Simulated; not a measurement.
# Charge state +1 of V_Mg in MgH2 (P4_2/mnm)

Aim: the structure, spin and electronic states of V_Mg in MgH2 (P4_2/mnm) with charge +1. The model is a cell of 72 host atoms with 1 Mg taken out.

Calculated with an electronic-structure code; plane-wave PAW DFT, PBEsol; relaxation and single points of a defect supercell at fixed charge in a uniform background.

**1. The structure**

The cell holds 71 atoms: 23 Mg and 48 H. Cell: a = 8.954 Å, b = 8.954 Å, c = 9.023 Å, α = 90.0°, β = 90.0°, γ = 90.0°. It derives from MgH2 (space group P4_2/mnm). Nearest the centre at fractional (0.500, 0.500, 0.667): H15 at 1.93 Å, H70 at 1.93 Å, H48 at 1.95 Å, H28 at 1.95 Å, H54 at 1.95 Å, H34 at 1.95 Å, Mg62 at 3.01 Å, Mg56 at 3.01 Å. The cell carries charge +1.

Screening for the image-charge correction: ε∞ = (4.16, 4.16, 4.21), ε0 = (11.89, 11.89, 8.50), from a response run on this crystal (DFPT, PBEsol) at that run's own cell.

The cell's shortest repeat is 9.0 Å.

Spin is on, and the cell's moment is fixed at 1 μB.

**2. Relaxing the atoms, PBEsol**

Each atom starts 0.05 Å or so off its site in a random direction: a symmetric start keeps its symmetry, and would miss off-centre moves and Jahn–Teller distortions. Forces are taken at one point at (¼, ¼, ¼). The cell holds 1 electron fewer than the neutral one, with a uniform background that keeps it neutral on the whole. The electron count is odd, so at least one spin is unpaired; this run locks the moment at 1 μB.

Contents of qp1_M1.relax/input.yaml:

```yaml
crystal:
  lattice:
    - [8.95437031, 0.0, 0.0]
    - [0.0, 8.95437031, 0.0]
    - [0.0, 0.0, 9.0232221]
  atoms:
    - { symbol: Mg, position: [0.25, 0.25, 0.16666667] }
    - { symbol: Mg, position: [0.0, 0.0, 0.0] }
    - { symbol: H, position: [0.34777188, 0.34777188, 0.0] }
    - { symbol: H, position: [0.40222812, 0.09777188, 0.16666667] }
    - { symbol: H, position: [0.15222812, 0.15222812, 0.0] }
    - { symbol: H, position: [0.09777188, 0.40222812, 0.16666667] }
    - { symbol: Mg, position: [0.25, 0.25, 0.5] }
    - { symbol: Mg, position: [0.0, 0.0, 0.33333333] }
    - { symbol: H, position: [0.34777188, 0.34777188, 0.33333333] }
    - { symbol: H, position: [0.40222812, 0.09777188, 0.5] }
    - { symbol: H, position: [0.15222812, 0.15222812, 0.33333333] }
    - { symbol: H, position: [0.09777188, 0.40222812, 0.5] }
    - { symbol: Mg, position: [0.25, 0.25, 0.83333333] }
    - { symbol: Mg, position: [0.0, 0.0, 0.66666667] }
    - { symbol: H, position: [0.34777188, 0.34777188, 0.66666667] }
    - { symbol: H, position: [0.40222812, 0.09777188, 0.83333333] }
    - { symbol: H, position: [0.15222812, 0.15222812, 0.66666667] }
    - { symbol: H, position: [0.09777188, 0.40222812, 0.83333333] }
    - { symbol: Mg, position: [0.25, 0.75, 0.16666667] }
    - { symbol: Mg, position: [0.0, 0.5, 0.0] }
    - { symbol: H, position: [0.34777188, 0.84777188, 0.0] }
    - { symbol: H, position: [0.40222812, 0.59777188, 0.16666667] }
    - { symbol: H, position: [0.15222812, 0.65222812, 0.0] }
    - { symbol: H, position: [0.09777188, 0.90222812, 0.16666667] }
    - { symbol: Mg, position: [0.25, 0.75, 0.5] }
    - { symbol: Mg, position: [0.0, 0.5, 0.33333333] }
    - { symbol: H, position: [0.34777188, 0.84777188, 0.33333333] }
    - { symbol: H, position: [0.40222812, 0.59777188, 0.5] }
    - { symbol: H, position: [0.15222812, 0.65222812, 0.33333333] }
    - { symbol: H, position: [0.09777188, 0.90222812, 0.5] }
    - { symbol: Mg, position: [0.25, 0.75, 0.83333333] }
    - { symbol: Mg, position: [0.0, 0.5, 0.66666667] }
    - { symbol: H, position: [0.34777188, 0.84777188, 0.66666667] }
    - { symbol: H, position: [0.40222812, 0.59777188, 0.83333333] }
    - { symbol: H, position: [0.15222812, 0.65222812, 0.66666667] }
    - { symbol: H, position: [0.09777188, 0.90222812, 0.83333333] }
    - { symbol: Mg, position: [0.75, 0.25, 0.16666667] }
    - { symbol: Mg, position: [0.5, 0.0, 0.0] }
    - { symbol: H, position: [0.84777188, 0.34777188, 0.0] }
    - { symbol: H, position: [0.90222812, 0.09777188, 0.16666667] }
    - { symbol: H, position: [0.65222812, 0.15222812, 0.0] }
    - { symbol: H, position: [0.59777188, 0.40222812, 0.16666667] }
    - { symbol: Mg, position: [0.75, 0.25, 0.5] }
    - { symbol: Mg, position: [0.5, 0.0, 0.33333333] }
    - { symbol: H, position: [0.84777188, 0.34777188, 0.33333333] }
    - { symbol: H, position: [0.90222812, 0.09777188, 0.5] }
    - { symbol: H, position: [0.65222812, 0.15222812, 0.33333333] }
    - { symbol: H, position: [0.59777188, 0.40222812, 0.5] }
    - { symbol: Mg, position: [0.75, 0.25, 0.83333333] }
    - { symbol: Mg, position: [0.5, 0.0, 0.66666667] }
    - { symbol: H, position: [0.84777188, 0.34777188, 0.66666667] }
    - { symbol: H, position: [0.90222812, 0.09777188, 0.83333333] }
    - { symbol: H, position: [0.65222812, 0.15222812, 0.66666667] }
    - { symbol: H, position: [0.59777188, 0.40222812, 0.83333333] }
    - { symbol: Mg, position: [0.75, 0.75, 0.16666667] }
    - { symbol: Mg, position: [0.5, 0.5, 0.0] }
    - { symbol: H, position: [0.84777188, 0.84777188, 0.0] }
    - { symbol: H, position: [0.90222812, 0.59777188, 0.16666667] }
    - { symbol: H, position: [0.65222812, 0.65222812, 0.0] }
    - { symbol: H, position: [0.59777188, 0.90222812, 0.16666667] }
    - { symbol: Mg, position: [0.75, 0.75, 0.5] }
    - { symbol: Mg, position: [0.5, 0.5, 0.33333333] }
    - { symbol: H, position: [0.84777188, 0.84777188, 0.33333333] }
    - { symbol: H, position: [0.90222812, 0.59777188, 0.5] }
    - { symbol: H, position: [0.65222812, 0.65222812, 0.33333333] }
    - { symbol: H, position: [0.59777188, 0.90222812, 0.5] }
    - { symbol: Mg, position: [0.75, 0.75, 0.83333333] }
    - { symbol: H, position: [0.84777188, 0.84777188, 0.66666667] }
    - { symbol: H, position: [0.90222812, 0.59777188, 0.83333333] }
    - { symbol: H, position: [0.65222812, 0.65222812, 0.66666667] }
    - { symbol: H, position: [0.59777188, 0.90222812, 0.83333333] }
  host:
    repeats: [2, 2, 3]
    atoms:
      - { symbol: Mg, position: [0.5, 0.5, 0.5] }
      - { symbol: Mg, position: [0.0, 0.0, 0.0] }
      - { symbol: H, position: [0.69554375, 0.69554375, 0.0] }
      - { symbol: H, position: [0.80445625, 0.19554375, 0.5] }
      - { symbol: H, position: [0.30445625, 0.30445625, 0.0] }
      - { symbol: H, position: [0.19554375, 0.80445625, 0.5] }
total_charge: 1
basis:
  ecutwfc: 420
  xc_grid: 2
hamiltonian:
  xc: pbesol
kpoints:
  mp_grid: { grid: [1, 1, 1], shift: [0.25, 0.25, 0.25] }
magnetization:
  spin_polarized: true
  initial_magnetization: 1
  spin_locking: { lock_magnetization: hard }
scf:
  occupations: { method: fixed }
  max_iter: 80
output:
  forces: true
  charged_corrections:
    epsilon: [4.16, 4.16, 4.21]
    static_epsilon: [11.89, 11.89, 8.5]
    defect_position: [0.5, 0.5, 0.666667]
relax:
  f_tol: 0.02
  max_steps: 80
  random_displacement: { amplitude: 0.05, seed: 436 }
checkpoint:
  write: "../qp1_M1.relax.run"
  compress: false
  write_wavefunctions: true
  write_every: 100000
```

Started as:

```
$ dft run input.yaml --threads 4 --pin off --max-ram 7536MiB --backend cpu --events-out ev --progress --plain --runs-dir out
```

Numbers of over 12 decimals in the logs are rounded to 6 here.

Output:

```text
[... repeated set-up lines and file paths are left out, and long positions are rounded to six places ...]
Engine: dft, aarch64-unknown-linux-gnu
Pseudopotentials: kind: paw
Pseudopotential: Mg, paw, valence charge 10, recommended cutoff 420 eV (normal), Mg.paw
Pseudopotential: H, paw, valence charge 1, recommended cutoff 420 eV (normal), H.paw
Functional definition: PBEsol
  exchange = pbesol_x
  correlation = pbesol_c
Crystal: 71 atoms, lattice volume = 723.489 Å³
Basis set: ecut = 420 eV, 14111 PW (Γ), exchange–correlation on 120×120×128 points (8 copies of the dense FFT grid, shifted against one another)
Bands: 210, of which v1, the nominal top of the filled ones, is band 139 counted from 1 (138 counted from 0)
Symmetry: 1 space group operations
k-points: 1
Non-local potential: Mg, projectors of the file, l = 0: 3, l = 1: 2, l = 2: 1
Non-local potential: H, projectors of the file, l = 0: 2, l = 1: 1
PAW form: soft (Blöchl's): semilocal exchange-correlation on the pseudo side does not see the compensation charge
PAW frozen core: Mg, regenerated for the run's functional, and the local potential with it (the file was generated under x = pbe(κ = 0.804, μ = 0.219515), c = pbe(β = 0.066725))
PAW one-centre angular grid: Mg, 110 points (default); XC on 64 Gauss nodes
PAW one-centre angular grid: H, 110 points (default); XC on 64 Gauss nodes
Initial density: superposition of atomic densities (chi_scale 0.1, normalization cell, long waves kept (reshape's long-wave potential 0.03 eV rms))
Starting moments: Σ|m| = 1 μB on 71 of 71 sites
Initial wavefunctions: pseudopotential atomic-orbital guess
Functional: x = pbesol(κ = 0.804, μ = 0.123457), c = pbesol(β = 0.046)
SCF iter   1: F=—  HF=-44747.763856 eV  |F-HF|=—  |Δ(HF+E_count)|=         —  Δρ=3.67e-2 (↑3.67e-2 ↓3.63e-2)  dr2=3.54e1  dr2_m=1.09e-1  M=1.000 μB ∫|m|=1.032 μB  β_m=0.30  ethr=3.10e-3  ⟨swp⟩=5.0  Hψ=1158  notcnv=0  defer=132
preconditioner: auto → Resta (q_TF=auto, 2.325 Å⁻¹)  ε∞=2.5  [insulator: Δε(μ)=0.059 eV  Ē_g=10.975 eV  n_scr=154 (ndim 8)  ℏωp=13.3 eV  f_vac=0.000  ε∞_Penn≈2.5]
spin=Collinear: Resta preconditioning applied to the charge; magnetization (m = ρ↑ − ρ↓) channel mixes plain (no charge-response kernel on spin).
SCF iter   2: F=—  HF=-44741.495720 eV  |F-HF|=—  |Δ(HF+E_count)|=    6.27e0  Δρ=2.52e-2 (↑2.49e-2 ↓2.52e-2)  dr2=1.86e1  dr2_m=7.35e-2  M=1.000 μB ∫|m|=1.105 μB  β_m=0.55  ethr=3.10e-3  ⟨swp⟩=2.0  Hψ=440  notcnv=0  defer=139
SCF iter   3: F=—  HF=-44738.861271 eV  |F-HF|=—  |Δ(HF+E_count)|=    2.63e0  Δρ=1.78e-2 (↑1.45e-2 ↓1.78e-2)  dr2=1.51e1  dr2_m=1.21e-1  M=1.000 μB ∫|m|=1.051 μB  β_m=0.51  ethr=3.10e-3  ⟨swp⟩=3.0  Hψ=613  notcnv=0  defer=137
SCF iter   4: F=—  HF=-44737.518121 eV  |F-HF|=—  |Δ(HF+E_count)|=    1.34e0  Δρ=1.31e-2 (↑8.95e-3 ↓1.31e-2)  dr2=8.15e0  dr2_m=5.80e-2  M=1.000 μB ∫|m|=1.066 μB  β_m=0.38  ethr=3.10e-3  ⟨swp⟩=2.0  Hψ=390  notcnv=0  defer=139
SCF iter   5: F=—  HF=-44736.807195 eV  |F-HF|=—  |Δ(HF+E_count)|=   7.11e-1  Δρ=9.41e-3 (↑5.24e-3 ↓9.41e-3)  dr2=3.43e0  dr2_m=4.63e-2  M=1.000 μB ∫|m|=1.165 μB  β_m=0.66  ethr=2.94e-3  ⟨swp⟩=1.5  Hψ=364  notcnv=0  defer=134
SCF iter   6: F=—  HF=-44736.491559 eV  |F-HF|=—  |Δ(HF+E_count)|=   3.16e-1  Δρ=7.59e-3 (↑4.44e-3 ↓7.59e-3)  dr2=2.36e0  dr2_m=3.13e-2  M=1.000 μB ∫|m|=1.183 μB  β_m=0.80  ethr=1.24e-3  ⟨swp⟩=2.0  Hψ=292  notcnv=0  defer=139
SCF iter   7: F=—  HF=-44736.176525 eV  |F-HF|=—  |Δ(HF+E_count)|=   3.15e-1  Δρ=3.39e-3 (↑1.85e-3 ↓3.39e-3)  dr2=4.86e-1  dr2_m=1.08e-2  M=1.000 μB ∫|m|=1.354 μB  β_m=0.90  ethr=8.52e-4  ⟨swp⟩=2.0  Hψ=389  notcnv=0  defer=139
SCF iter   8: F=—  HF=-44736.349265 eV  |F-HF|=—  |Δ(HF+E_count)|=   1.73e-1  Δρ=1.07e-2 (↑2.86e-3 ↓1.07e-2)  dr2=3.04e0  dr2_m=1.65e-1  M=1.000 μB ∫|m|=1.376 μB  β_m=0.54  ethr=1.75e-4  ⟨swp⟩=2.5  Hψ=348  notcnv=0  defer=139  recentre
SCF iter   9: F=—  HF=-44736.144385 eV  |F-HF|=—  |Δ(HF+E_count)|=   2.05e-1  Δρ=4.23e-3 (↑1.26e-3 ↓4.23e-3)  dr2=3.38e-1  dr2_m=3.60e-2  M=1.000 μB ∫|m|=1.482 μB  β_m=0.77  ethr=1.75e-4  ⟨swp⟩=2.0  Hψ=395  notcnv=0  defer=139
SCF iter  10: F=—  HF=-44736.203597 eV  |F-HF|=—  |Δ(HF+E_count)|=   5.92e-2  Δρ=7.87e-3 (↑1.45e-3 ↓7.87e-3)  dr2=1.57e0  dr2_m=9.45e-2  M=1.000 μB ∫|m|=1.562 μB  β_m=0.53  ethr=1.22e-4  ⟨swp⟩=2.0  Hψ=317  notcnv=0  defer=139  recentre
SCF iter  11: F=—  HF=-44736.167212 eV  |F-HF|=—  |Δ(HF+E_count)|=   3.64e-2  Δρ=4.68e-3 (↑1.35e-3 ↓4.68e-3)  dr2=4.66e-1  dr2_m=3.43e-2  M=1.000 μB ∫|m|=1.938 μB  β_m=0.71  ethr=1.22e-4  ⟨swp⟩=2.0  Hψ=388  notcnv=0  defer=139
SCF iter  12: F=—  HF=-44736.194927 eV  |F-HF|=—  |Δ(HF+E_count)|=   2.77e-2  Δρ=5.84e-3 (↑1.35e-3 ↓5.84e-3)  dr2=7.83e-1  dr2_m=4.13e-2  M=1.000 μB ∫|m|=1.818 μB  β_m=0.49  ethr=1.22e-4  ⟨swp⟩=2.0  Hψ=315  notcnv=0  defer=136
SCF iter  13: F=—  HF=-44736.167644 eV  |F-HF|=—  |Δ(HF+E_count)|=   2.73e-2  Δρ=4.22e-3 (↑9.34e-4 ↓4.22e-3)  dr2=3.96e-1  dr2_m=2.93e-2  M=1.000 μB ∫|m|=1.772 μB  β_m=0.47  ethr=1.22e-4  ⟨swp⟩=2.0  Hψ=292  notcnv=0  defer=133
SCF iter  14: F=—  HF=-44736.173379 eV  |F-HF|=—  |Δ(HF+E_count)|=   5.74e-3  Δρ=4.53e-3 (↑4.44e-4 ↓4.53e-3)  dr2=3.76e-1  dr2_m=3.26e-2  M=1.000 μB ∫|m|=2.080 μB  β_m=0.23  ethr=1.22e-4  ⟨swp⟩=1.5  Hψ=363  notcnv=0  defer=132
[...]
relax step  17: F+E_penalty+E_count = -44741.16207452 eV  Δ(F+E_penalty+E_count) = -1.445e-2 eV  max|allowed force component| = 9.919e-2 eV/Å  Δτ_max = 0.2000 Å  (7 SCF iters, dr2 threshold 4.49e-6 eV, accepted)
relax step  18: F+E_penalty+E_count = -44741.04276063 eV  Δ(F+E_penalty+E_count) = +1.193e-1 eV  max|allowed force component| = 6.145e-1 eV/Å  Δτ_max = 0.2000 Å  (7 SCF iters, dr2 threshold 1.71e-6 eV, rejected (line search))
relax step  19: F+E_penalty+E_count = -44741.16573575 eV  Δ(F+E_penalty+E_count) = -3.661e-3 eV  max|allowed force component| = 4.922e-2 eV/Å  Δτ_max = 0.0640 Å  (8 SCF iters, accepted)
relax step  20: F+E_penalty+E_count = -44741.16753494 eV  Δ(F+E_penalty+E_count) = -1.799e-3 eV  max|allowed force component| = 5.428e-2 eV/Å  Δτ_max = 0.0458 Å  (5 SCF iters, dr2 threshold 4.22e-7 eV, accepted)
relax step  21: F+E_penalty+E_count = -44741.16151184 eV  Δ(F+E_penalty+E_count) = +6.023e-3 eV  max|allowed force component| = 9.799e-2 eV/Å  Δτ_max = 0.0548 Å  (6 SCF iters, dr2 threshold 7.25e-7 eV, rejected (line search))
[...]
relax step  22: F+E_penalty+E_count = -44741.16814357 eV  Δ(F+E_penalty+E_count) = -6.086e-4 eV  max|allowed force component| = 1.281e-2 eV/Å  Δτ_max = 0.0169 Å  (6 SCF iters, accepted)
NSCF: frozen V_eff on 1 k-points
the band table was solved once a step of the walk had ended and its energy, with any forces and stress, was formed, with the checks that follow a solve (2005 applications of the Hamiltonian). They found nothing against the state; [...]
SCF converged after 6 iterations
Stability checked in part: among states of this total moment the steps that led to this state did not find it unstable. No probe was made; neither looks for a lower state of another moment (fixed_total_moment; see scf.lower_state_search)
Magnetization: 1.0000 μB (139.0000 up, 138.0000 down)
Absolute magnetization: 1.0474 μB (∫|ρ↑−ρ↓|, with the PAW one-centre terms)
Spin contamination: 0.0026 ħ² per cell (⟨S²⟩ above its minimum at these occupations)
Per-site moments (μB) at R_I (Å): [(0.000883803, 0.793369), (0.000435549, 0.788965), (0.00338689, 0.778919), [... 68 left out ...]
Free energy (F): -44741.168144 eV
Harris-Foulkes:  -44741.168144 eV  (|F-HF|=1.11e-8)
Internal energy: -44741.168144 eV  (E = F + TS)
E sigma→0 (E₀):  -44741.168144 eV
Fermi energy:    4.031057 (↑ 4.031057, ↓ 1.881687) eV
--- Per-component energies (eV) ---
  E_band       = -8650.937493
  E_kinetic    = 2393.565878
  E_local      = -40376.950486  (includes V_loc(G=0)·N_el)
  E_nonlocal   = 2270.210631
  E_hartree    = 14552.326933
  E_xc         = -1081.450151
  E_vxc        = -1405.414009  (∫ρ·V_xc dr)
  E_paw        = -6486.640869  (= ΣΔE_a)
  E_vpaw       = -636.943634  (= ΣTr[D̂ρ^β])
  E_aug_tail   = -0.059274  (compensation charges beyond the density's cutoff)
  E_ewald      = -16013.524636
  E_core_change = 1.353832  (= ΣΔE_core)
  E_smearing   = -0.000000  (= −TS)
  E_closure    = 0.000000  (closes the sum)
  E_deformation_potential = 9.803926  (in the stress; not in F)
  Σ components = -44741.168144   (vs F -44741.168144, Δ=0.00e0)
--- Forces (eV/Å), atoms counted from 1 ---
  atom   1  Mg     0.00042496    -0.00082772     0.00469982
  atom   2  Mg     0.00033690    -0.00080435    -0.00263948
  [... 12 atoms left out ...]
  atom  15  H     -0.00072188    -0.00474121     0.01280611
  [... 12 atoms left out ...]
  atom  28  H     -0.00161772     0.01249121    -0.00176197
  [... 5 atoms left out ...]
  atom  34  H     -0.00461169    -0.00264557    -0.00943250
  atom  35  H      0.00134786    -0.00213444     0.00061398
  [... 12 atoms left out ...]
  atom  48  H      0.00377067    -0.00210802    -0.00171558
  [... 4 atoms left out ...]
  atom  53  H      0.00011601    -0.00105732    -0.00051764
  atom  54  H     -0.00198887    -0.00401613     0.00255456
  [... 1 atom left out ...]
  atom  56  Mg    -0.00193134    -0.00586316    -0.00225423
  [... 5 atoms left out ...]
  atom  62  Mg     0.00028890     0.00601040     0.00619172
  [... 7 atoms left out ...]
  atom  70  H      0.00111931     0.00023070     0.00176564
  [... 1 atom left out ...]
  max |Σ_I F_I| component: 1.92e-5 eV/Å
--- Charged-cell corrections in eV (Makov–Payne, q = +1.000 e, ε = [11.890, 11.890, 8.500]) ---
  F (periodic)     = -44741.168144  (uncorrected; the corrections below are reported, never added to it)
  E_corr1          = +0.211756  (monopole, q²α_M/2ε̄L, of the cell on which ε is isotropic)
  F Makov-Payne    = -44740.956388  (F + E_corr1; no measured alignment; for a localised charge, not one spread in a band: unchecked)
  no potential alignment in this run, which stands beside a crystal: run the host's input off dft write-host-input, and read the two finished runs by dft place-levels (neither reads a slab, a wire or a sheet, whose cell leaves a vacuum)
--- Band table (eV) ---
  k-point 0 ↑: bands = ["-72.1701", "-71.7931", "-71.7428", "-71.7244", [... 202 left out ...] "12.6390", "12.6839", "12.7495", "12.8435"]
  k-point 0 ↓: bands = ["-72.1697", "-71.7915", "-71.7344", "-71.7243", [... 202 left out ...] "12.6866", "12.7239", "12.8022", "12.8895"]
--- Relaxed structure (22 steps of the walk, 20 accepted, 0 SCFs on fresh bases) ---
  F+E_penalty+E_count = -44741.16814357 eV   max|allowed force component| = 1.281e-2 eV/Å
  atoms:
    - { symbol: Mg, position: [0.252988, 0.249077, 0.165130] }
    - { symbol: Mg, position: [0.002328, -0.005556, 0.003065] }
    [... 12 atoms left out ...]
    - { symbol: H, position: [0.346214, 0.406616, 0.631866] }
    [... 12 atoms left out ...]
    - { symbol: H, position: [0.353973, 0.481134, 0.572185] }
    [... 5 atoms left out ...]
    - { symbol: H, position: [0.407261, 0.563800, 0.808121] }
    - { symbol: H, position: [0.160529, 0.646755, 0.669334] }
    [... 12 atoms left out ...]
    - { symbol: H, position: [0.604232, 0.397932, 0.506849] }
    [... 4 atoms left out ...]
    - { symbol: H, position: [0.655777, 0.152238, 0.671833] }
    - { symbol: H, position: [0.477369, 0.607003, 0.773716] }
    [... 1 atom left out ...]
    - { symbol: Mg, position: [0.499034, 0.504696, 0.033127] }
    [... 5 atoms left out ...]
    - { symbol: Mg, position: [0.506702, 0.488405, 0.357317] }
    [... 7 atoms left out ...]
    - { symbol: H, position: [0.645871, 0.653951, 0.677358] }
    [... 1 atom left out ...]
```

The job ended after 4.5 min (4 threads of Arm Neoverse V1, shared host; peak memory 1.8 GiB).

Step by step:

| step | energy less that of the first step (eV) | largest force component (eV/Å) |
| --- | --- | --- |
| 1 | 0.0000 | 0.5010 |
| 2 | -0.5073 | 0.3090 |
| 3 | -0.6867 | 0.2377 |
| 4 | -0.8747 | 0.2768 |
| 5 | -1.1929 | 1.4303 |
| 6 | -1.6440 | 2.2707 |
| 7 | -2.7621 | 2.3660 |
| 8 | -3.2932 | 3.1525 |
| 9 | -3.8809 | 0.8900 |
| 10 | -4.0617 | 1.0169 |
| 11 | -4.2314 | 0.4067 |
| 12 | -4.4469 | 0.5733 |
| 13 | -4.7693 | 0.6573 |
| 14 | -4.8797 | 0.6925 |
| 15 | -4.9280 | 0.1953 |
| 16 | -4.9407 | 0.2378 |
| 17 | -4.9551 | 0.0992 |
| 18 | -4.8358 | 0.6145 |
| 19 | -4.9588 | 0.0492 |
| 20 | -4.9606 | 0.0543 |
| 21 | -4.9545 | 0.0980 |
| 22 | -4.9612 | 0.0128 |

Relaxation steps 18, 21 were tried and not accepted.

The atoms that moved most (Å, from the sites as typed, ahead of the random displacement, the mean shift of all atoms taken out):

| atom | dx | dy | dz | length |
| --- | --- | --- | --- | --- |
| H54 | -1.077 | 1.836 | -0.535 | 2.195 |
| H28 | -0.431 | -1.042 | 0.654 | 1.303 |
| H15 | -0.013 | 0.529 | -0.311 | 0.614 |
| H34 | 0.046 | -0.302 | -0.225 | 0.379 |
| Mg56 | -0.008 | 0.045 | 0.302 | 0.305 |
| Mg62 | 0.061 | -0.101 | 0.219 | 0.249 |
| Mg49 | 0.178 | -0.157 | -0.022 | 0.239 |
| H23 | 0.172 | -0.100 | -0.065 | 0.210 |

The largest force component ends at 0.0128 eV/Å, within the tolerance of 0.02 eV/Å. The energy fell by 4.96 eV, counted from the randomly displaced start.

Neighbours of the ideal centre at the end:

| atom | distance (Å) |
| --- | --- |
| H54 | 1.376 |
| H28 | 1.570 |
| H34 | 1.626 |
| H15 | 1.641 |
| H70 | 1.902 |
| H48 | 1.946 |
| Mg62 | 2.794 |
| Mg56 | 3.307 |
| H35 | 3.312 |
| H33 | 3.325 |

Among the atoms that came to bonding distance: H34–H54 0.80 Å (from 2.48); H15–H28 0.86 Å (from 2.74).

(Continued in part 2 of 2.)

[Logs are printed without paths, hosts, clocks, repeated set-up lines and the standing remarks that a program may print on its own settings, such as how far it seeks lower states.]

[Hosts, paths, dates, database ids (printed as entryN), source tags and the programs' standing remarks are cut or masked in the printed files.]

[A defect's name tells the site on which it was built; relaxed atoms can leave that site.]

[For some hosts the program warned that the k-mesh of the response run may be too coarse for force constants and the static dielectric constant; such warnings are not shown here.]
